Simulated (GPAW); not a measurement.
## Tellurium (P3_121, 3 atoms a cell): changed settings of a GW run in GPAW

What do changed inputs do to GW on Tellurium (P3_121, 3 atoms a cell)?

Program: GPAW 26.7.0. Level of theory: PBE and many-body steps on it, plane waves. Results are calculated unless marked as measured.

The database entry behind the starting cell differs from later determinations by our own check (inner coordinate of an old entry), so it need not match the best structure at ambient conditions.

### 1. Set-up

It takes space group P3_121 (No. 152, trigonal). Conventional cell: a = 4.454 Å, b = 4.454 Å, c = 5.924 Å, α = 90.00°, β = 90.00°, γ = 120.00°. Nearest to Te lie 2 Te at 2.86 Å.

As a file:

```
Te
1.0
     4.45400    0.00000    0.00000
    -2.22700    3.85728    0.00000
     0.00000    0.00000    5.92400
Te
3
Direct
  0.26900 0.00000 0.33333
  0.00000 0.26900 0.66667
  0.73100 0.73100 0.00000
```

The cell and positions come from the Crystallography Open Database and are kept as given unless a step says otherwise. Spin-orbit coupling is left out unless a step names it.

### 2. Base

This step: GPAW 26.7.0; G0W0 on PBE, plane waves, PAW.

G0W0 replaces the xc potential by the self-energy, built once from these orbitals. Only a window of levels is corrected, while the sums run over the empty bands that the input names.

Input file run.py:

```python
import json
import numpy as np
from gpaw.mpi import world
from gpaw.response.g0w0 import G0W0

gw = G0W0('full.gpw',
    filename='gw',
    kpts=[0, 13],
    bands=(7, 11),
    ecut=65,
    nbands=121,
    integrate_gamma='WS',
    mpa={'npoles': 4, 'wrange': [0, 40], 'varpi': 20.0, 'eta0': 0.01, 'eta_rest': 1.0, 'alpha': 1})
gw.calculate()
res = {mode: {k: v for k, v in r.items() if k != 'sigma_eskwn'}
       for mode, r in gw.all_results.items()}

if world.rank == 0:
    with open('result.json', 'w') as f:
        json.dump(res, f, default=lambda x: x.tolist())
```

On the command line:

```sh
> mpirun -n 4 gpaw python run.py
```

Numbers of over 12 decimals in the logs are rounded to 6 here.

Log:

```text
Using integrator: PointIntegrator
FrequencyGridDescriptor(from 0.000+0.010j to 40.000+20.000j eV, 8 points)
Nonperiodic BCs:  [False False False]
Using integrator: PointIntegrator
FrequencyGridDescriptor(from 0.000+0.010j to 40.000+20.000j eV, 8 points)
Nonperiodic BCs:  [False False False]
  ___  _ _ _
 |   || | | |
 | | || | | |
 |__ ||_____|
 |___|

BZ k-points: Symmetries present (total): 2

  [... matrices ...]
36 k-points: 3 x 3 x 4 Monkhorst-Pack grid + [0.000000,0.000000,1/8]
14 k-points in the irreducible part of the Brillouin zone
       k-points in crystal coordinates                weights
   0:     0.00000000    0.00000000    0.00000000          1/36
   1:     0.00000000    0.00000000    0.25000000          2/36
   2:     0.00000000    0.00000000    0.50000000          1/36
   3:     0.33333333   -0.33333333   -0.25000000          2/36
   4:     0.33333333   -0.33333333    0.00000000          2/36
   5:     0.33333333   -0.33333333    0.25000000          2/36
   6:     0.33333333   -0.33333333    0.50000000          2/36
   7:     0.33333333    0.00000000   -0.25000000          4/36
   8:     0.33333333    0.00000000    0.00000000          4/36
   9:     0.33333333    0.00000000    0.25000000          4/36
          ...
  13:     0.33333333    0.33333333    0.50000000          2/36

Distributing spins, k-points and bands (1 x 2 x 4) over 4 processes
Number of blocks: 1

Quasi particle states:
k-points (IBZ indices): [0, 13]
Band range: (7, 11)
  [... matrices ...]
Computational parameters:
Plane wave cut-off: 65 eV
Number of bands: 121
Coulomb cutoff: None
Broadening: 0.1 eV

fxc modes: GW
Kernel: RPA
Using multipole approximation:
  Number of poles: 4
  Energy range: Re(E[-1]) = 1.470 Hartree
  Imaginary range: Im(E[-1]) = 0.735 Hartree
  Imaginary shift: Im(E[1]) = 0.037 Hartree
  Imaginary Origin shift: Im(E[0])= 0.000 Hartree
Summing all q:

Calculating screened Coulomb potential
No Coulomb truncation
FrequencyGridDescriptor(from 0.000+0.010j to 40.000+20.000j eV, 8 points)
Removing empty qpoint cache files...

Calculating chi0 body with:
    Ground state adapter containing:
    Number of spins: 1
    Number of kpoints: 36
    Number of irreducible kpoints: 14
    Number of completely occupied states: 9
    Number of partially occupied states: 9
    Occupied states memory: 2.373046875 M / cpu

    Linear response parametrization:
    q_c: [0.0, 0.0, 0.0]
    Number of frequency points: 8
    Planewave cutoff: 65.0
    Number of bands: 121
    Number of planewaves: 109
    Broadening (eta): 1e-06
    comm.size: 4
    kncomm.size: 4
    blockcomm.size: 1

    Memory estimate of potentially large arrays:
        chi0_wGG: 1.450317 M / cpu
Integrating chi0 body.

Symmetries of q_c:
    Direct symmetries (Uq -> q): 2
    Indirect symmetries (TUq -> q): 2
In total 4 allowed symmetries.

  [... matrices ...]
14 groups of equivalent kpoints. 61.111111% reduction.

Integral kind: response function
Integrating chi0 head and wings.

Symmetries of q_c:
    Direct symmetries (Uq -> q): 2
    Indirect symmetries (TUq -> q): 2
In total 4 allowed symmetries.

  [... matrices ...]
14 groups of equivalent kpoints. 61.111111% reduction.

Integral kind: response function wings

Calculating chi0 body with:
    Ground state adapter containing:
    Number of spins: 1
    Number of kpoints: 36
    Number of irreducible kpoints: 14
    Number of completely occupied states: 9
    Number of partially occupied states: 9
    Occupied states memory: 2.373046875 M / cpu

[... the further q-points ...]

Results:
f:      Occupation numbers
eps:     KS-eigenvalues [eV]
vxc:     KS vxc [eV]
exx:     Exact exchange [eV]
sigma:   Self-energies [eV]
dsigma:  Self-energy derivatives
Z:       Renormalization factors
qp:      QP-energies [eV]

k-point 0 (0): (0.000, 0.000, 0.000)                GW
band       f     eps     vxc     exx   sigma  dsigma       Z      qp
                                                                   GW
   7   1.000   4.051 -13.145 -15.093   1.909  -0.387   0.721   4.023
   8   1.000   4.879 -13.491 -15.301   1.775  -0.373   0.728   4.854
   9   0.000   6.732 -14.235 -10.794  -3.008  -0.363   0.734   7.049
  10   0.000   6.732 -14.235 -10.794  -3.008  -0.363   0.734   7.049

k-point 1 (13): (0.333, 0.333, 0.500)                GW
band       f     eps     vxc     exx   sigma  dsigma       Z      qp
                                                                   GW
   7   1.000   5.729 -14.500 -15.214   0.843  -0.343   0.745   5.825
   8   1.000   5.729 -14.500 -15.214   0.843  -0.343   0.745   5.825
   9   0.000   5.897 -13.883 -10.785  -2.674  -0.337   0.748   6.214
  10   0.000   7.057 -13.855 -10.519  -2.947  -0.351   0.740   7.344
```

It took 36 s on 4 MPI ranks of Intel Xeon 6975P-C (Granite Rapids), shared host; peak memory 1.1 GiB; 2.4 min of CPU time.

Numbers from this step:

| Item | Value |
| --- | --- |
| G0W0 gap on the points computed | 0.3888 eV |
| least direct G0W0 gap on the computed points | 0.3888 eV |
| Z at the valence top | 0.7446 |
| Z at the conduction bottom | 0.7482 |
| starting gap on the mesh | 0.1680 eV |
| k of the valence top | 0.3333, 0.3333, 0.5 |
| k of the conduction bottom | 0.3333, 0.3333, 0.5 |

The gap on the mesh goes from 0.17 eV to 0.39 eV, a correction of +0.22 eV.

### 3. Number of poles

run.py: that of step 2 with these lines changed.

```diff
@@ -12,3 +12,3 @@
     integrate_gamma='WS',
-    mpa={'npoles': 4, 'wrange': [0, 40], 'varpi': 20.0, 'eta0': 0.01, 'eta_rest': 1.0, 'alpha': 1})
+    mpa={'npoles': 2, 'wrange': [0, 60], 'varpi': 20.0, 'eta0': 0.01, 'eta_rest': 1.0, 'alpha': 1})
 gw.calculate()
```

On the command line:

```sh
> mpirun -n 4 gpaw python run.py
```

Log:

```text
Using integrator: PointIntegrator
FrequencyGridDescriptor(from 0.000+0.010j to 60.000+20.000j eV, 4 points)
Nonperiodic BCs:  [False False False]
Using integrator: PointIntegrator
FrequencyGridDescriptor(from 0.000+0.010j to 60.000+20.000j eV, 4 points)
Nonperiodic BCs:  [False False False]
  ___  _ _ _
 |   || | | |
 | | || | | |
 |__ ||_____|
 |___|

BZ k-points: Symmetries present (total): 2

  [... matrices ...]
36 k-points: 3 x 3 x 4 Monkhorst-Pack grid + [0.000000,0.000000,1/8]
14 k-points in the irreducible part of the Brillouin zone
       k-points in crystal coordinates                weights
   0:     0.00000000    0.00000000    0.00000000          1/36
   1:     0.00000000    0.00000000    0.25000000          2/36
   2:     0.00000000    0.00000000    0.50000000          1/36
[...]
9:     0.33333333    0.00000000    0.25000000          4/36
          ...
  13:     0.33333333    0.33333333    0.50000000          2/36

Distributing spins, k-points and bands (1 x 2 x 4) over 4 processes
Number of blocks: 1

Quasi particle states:
k-points (IBZ indices): [0, 13]
Band range: (7, 11)
  [... matrices ...]
Computational parameters:
Plane wave cut-off: 65 eV
Number of bands: 121
Coulomb cutoff: None
Broadening: 0.1 eV

fxc modes: GW
Kernel: RPA
Using multipole approximation:
  Number of poles: 2
  Energy range: Re(E[-1]) = 2.205 Hartree
  Imaginary range: Im(E[-1]) = 0.735 Hartree
  Imaginary shift: Im(E[1]) = 0.037 Hartree
  Imaginary Origin shift: Im(E[0])= 0.000 Hartree
Summing all q:

Calculating screened Coulomb potential
No Coulomb truncation
FrequencyGridDescriptor(from 0.000+0.010j to 60.000+20.000j eV, 4 points)
Removing empty qpoint cache files...

Calculating chi0 body with:
    Ground state adapter containing:
[...]
q_c: [0.0, 0.0, 0.0]
    Number of frequency points: 4
    Planewave cutoff: 65.0
    Number of bands: 121
    Number of planewaves: 109
    Broadening (eta): 1e-06
    comm.size: 4
    kncomm.size: 4
    blockcomm.size: 1

    Memory estimate of potentially large arrays:
        chi0_wGG: 0.725159 M / cpu
Integrating chi0 body.

Symmetries of q_c:
    Direct symmetries (Uq -> q): 2
    Indirect symmetries (TUq -> q): 2
In total 4 allowed symmetries.

  [... matrices ...]
14 groups of equivalent kpoints. 61.111111% reduction.

Integral kind: response function
Integrating chi0 head and wings.

Symmetries of q_c:
    Direct symmetries (Uq -> q): 2
    Indirect symmetries (TUq -> q): 2
In total 4 allowed symmetries.

  [... matrices ...]
14 groups of equivalent kpoints. 61.111111% reduction.

Integral kind: response function wings

Calculating chi0 body with:
    Ground state adapter containing:
    Number of spins: 1
    Number of kpoints: 36
    Number of irreducible kpoints: 14
    Number of completely occupied states: 9
    Number of partially occupied states: 9
    Occupied states memory: 2.373046875 M / cpu

[... the further q-points ...]

Results:
f:      Occupation numbers
eps:     KS-eigenvalues [eV]
vxc:     KS vxc [eV]
exx:     Exact exchange [eV]
sigma:   Self-energies [eV]
dsigma:  Self-energy derivatives
Z:       Renormalization factors
qp:      QP-energies [eV]

k-point 0 (0): (0.000, 0.000, 0.000)                GW
band       f     eps     vxc     exx   sigma  dsigma       Z      qp
                                                                   GW
   7   1.000   4.051 -13.145 -15.093   1.861  -0.338   0.747   3.987
   8   1.000   4.879 -13.491 -15.301   1.746  -0.332   0.751   4.831
   9   0.000   6.732 -14.235 -10.794  -3.020  -0.325   0.755   7.049
[...]
k-point 1 (13): (0.333, 0.333, 0.500)                GW
band       f     eps     vxc     exx   sigma  dsigma       Z      qp
                                                                   GW
[...]
9   0.000   5.897 -13.883 -10.785  -2.705  -0.307   0.765   6.198
  10   0.000   7.057 -13.855 -10.519  -2.967  -0.315   0.761   7.337
```

The job ended after 29 s (4 MPI ranks; peak memory 1.1 GiB; 2 min of CPU time).

This step gave:

```
G0W0 gap on the points computed              : 0.3779 eV
least direct G0W0 gap on the computed points : 0.3779 eV
Z at the valence top                         : 0.7620
Z at the conduction bottom                   : 0.7652
starting gap on the mesh                     : 0.1680 eV
k of the valence top                         : 0.3333, 0.3333, 0.5
k of the conduction bottom                   : 0.3333, 0.3333, 0.5
```

Against G0W0 in GPAW (3×3×4 mesh, 121 bands, screening to 65 eV, multipole), the gap moves by −0.011 eV.

### 4. The runs together

Times are wall times on 4 MPI ranks of Intel Xeon 6975P-C (Granite Rapids), shared host, good to a factor of about two.

| run | mesh | bands | screening cutoff (eV) | DFT gap (eV) | gap on the mesh (eV) | direct (eV) | time |
| --- | --- | --- | --- | --- | --- | --- | --- |
| base | 3×3×4 | 121 | 65 | 0.168 | 0.389 | 0.389 | 36 s |
| number of poles | 3×3×4 | 121 | 65 | 0.168 | 0.378 | 0.378 | 29 s |

### 5. Outcome

| Quantity | Value |
| --- | --- |
| base | 0.389 eV |
| number of poles | 0.378 eV |
| known limits | not at the basis limit; model gap, bands may invert with spin-orbit coupling; no spin-orbit coupling; coarse k mesh |

What this shows: Number of poles: −0.011 eV against base. Bands and cutoff are finite, so the gap is not at the basis limit. The miss can reach some tenths of an eV and take either sign; the mesh is an error of its own. These stock PAW sets were not made for GW; the filled d or f shell of Te lies in the frozen core, which bears on start and correction. In the G0W0 runs levels were corrected at 2 k points alone, so a gap called «on the mesh» is the least over those, and an edge elsewhere would be missed. The 3×3×4 mesh is coarse for this cell, which bears on the long-range parts of exchange and screening. With atoms this heavy and so narrow a gap, spin-orbit coupling can invert the bands. These scalar-relativistic gaps are then model values, not to be set against experiment, and a spin-orbit change taken from DFT can't simply be added.

[Paths, hosts, dates, memory and timing lines, banners, echoed tables and standing remarks are left out of the program output.]

[Logs are printed without paths, hosts, clocks, repeated set-up lines and the standing remarks that a program may print on its own settings, such as how far it seeks lower states.]

[Runs of the session that timed out or met a known fault of the program may be left out.]

[Hosts, paths, dates, database ids (printed as entryN), source tags and the programs' standing remarks are cut or masked in the printed files.]
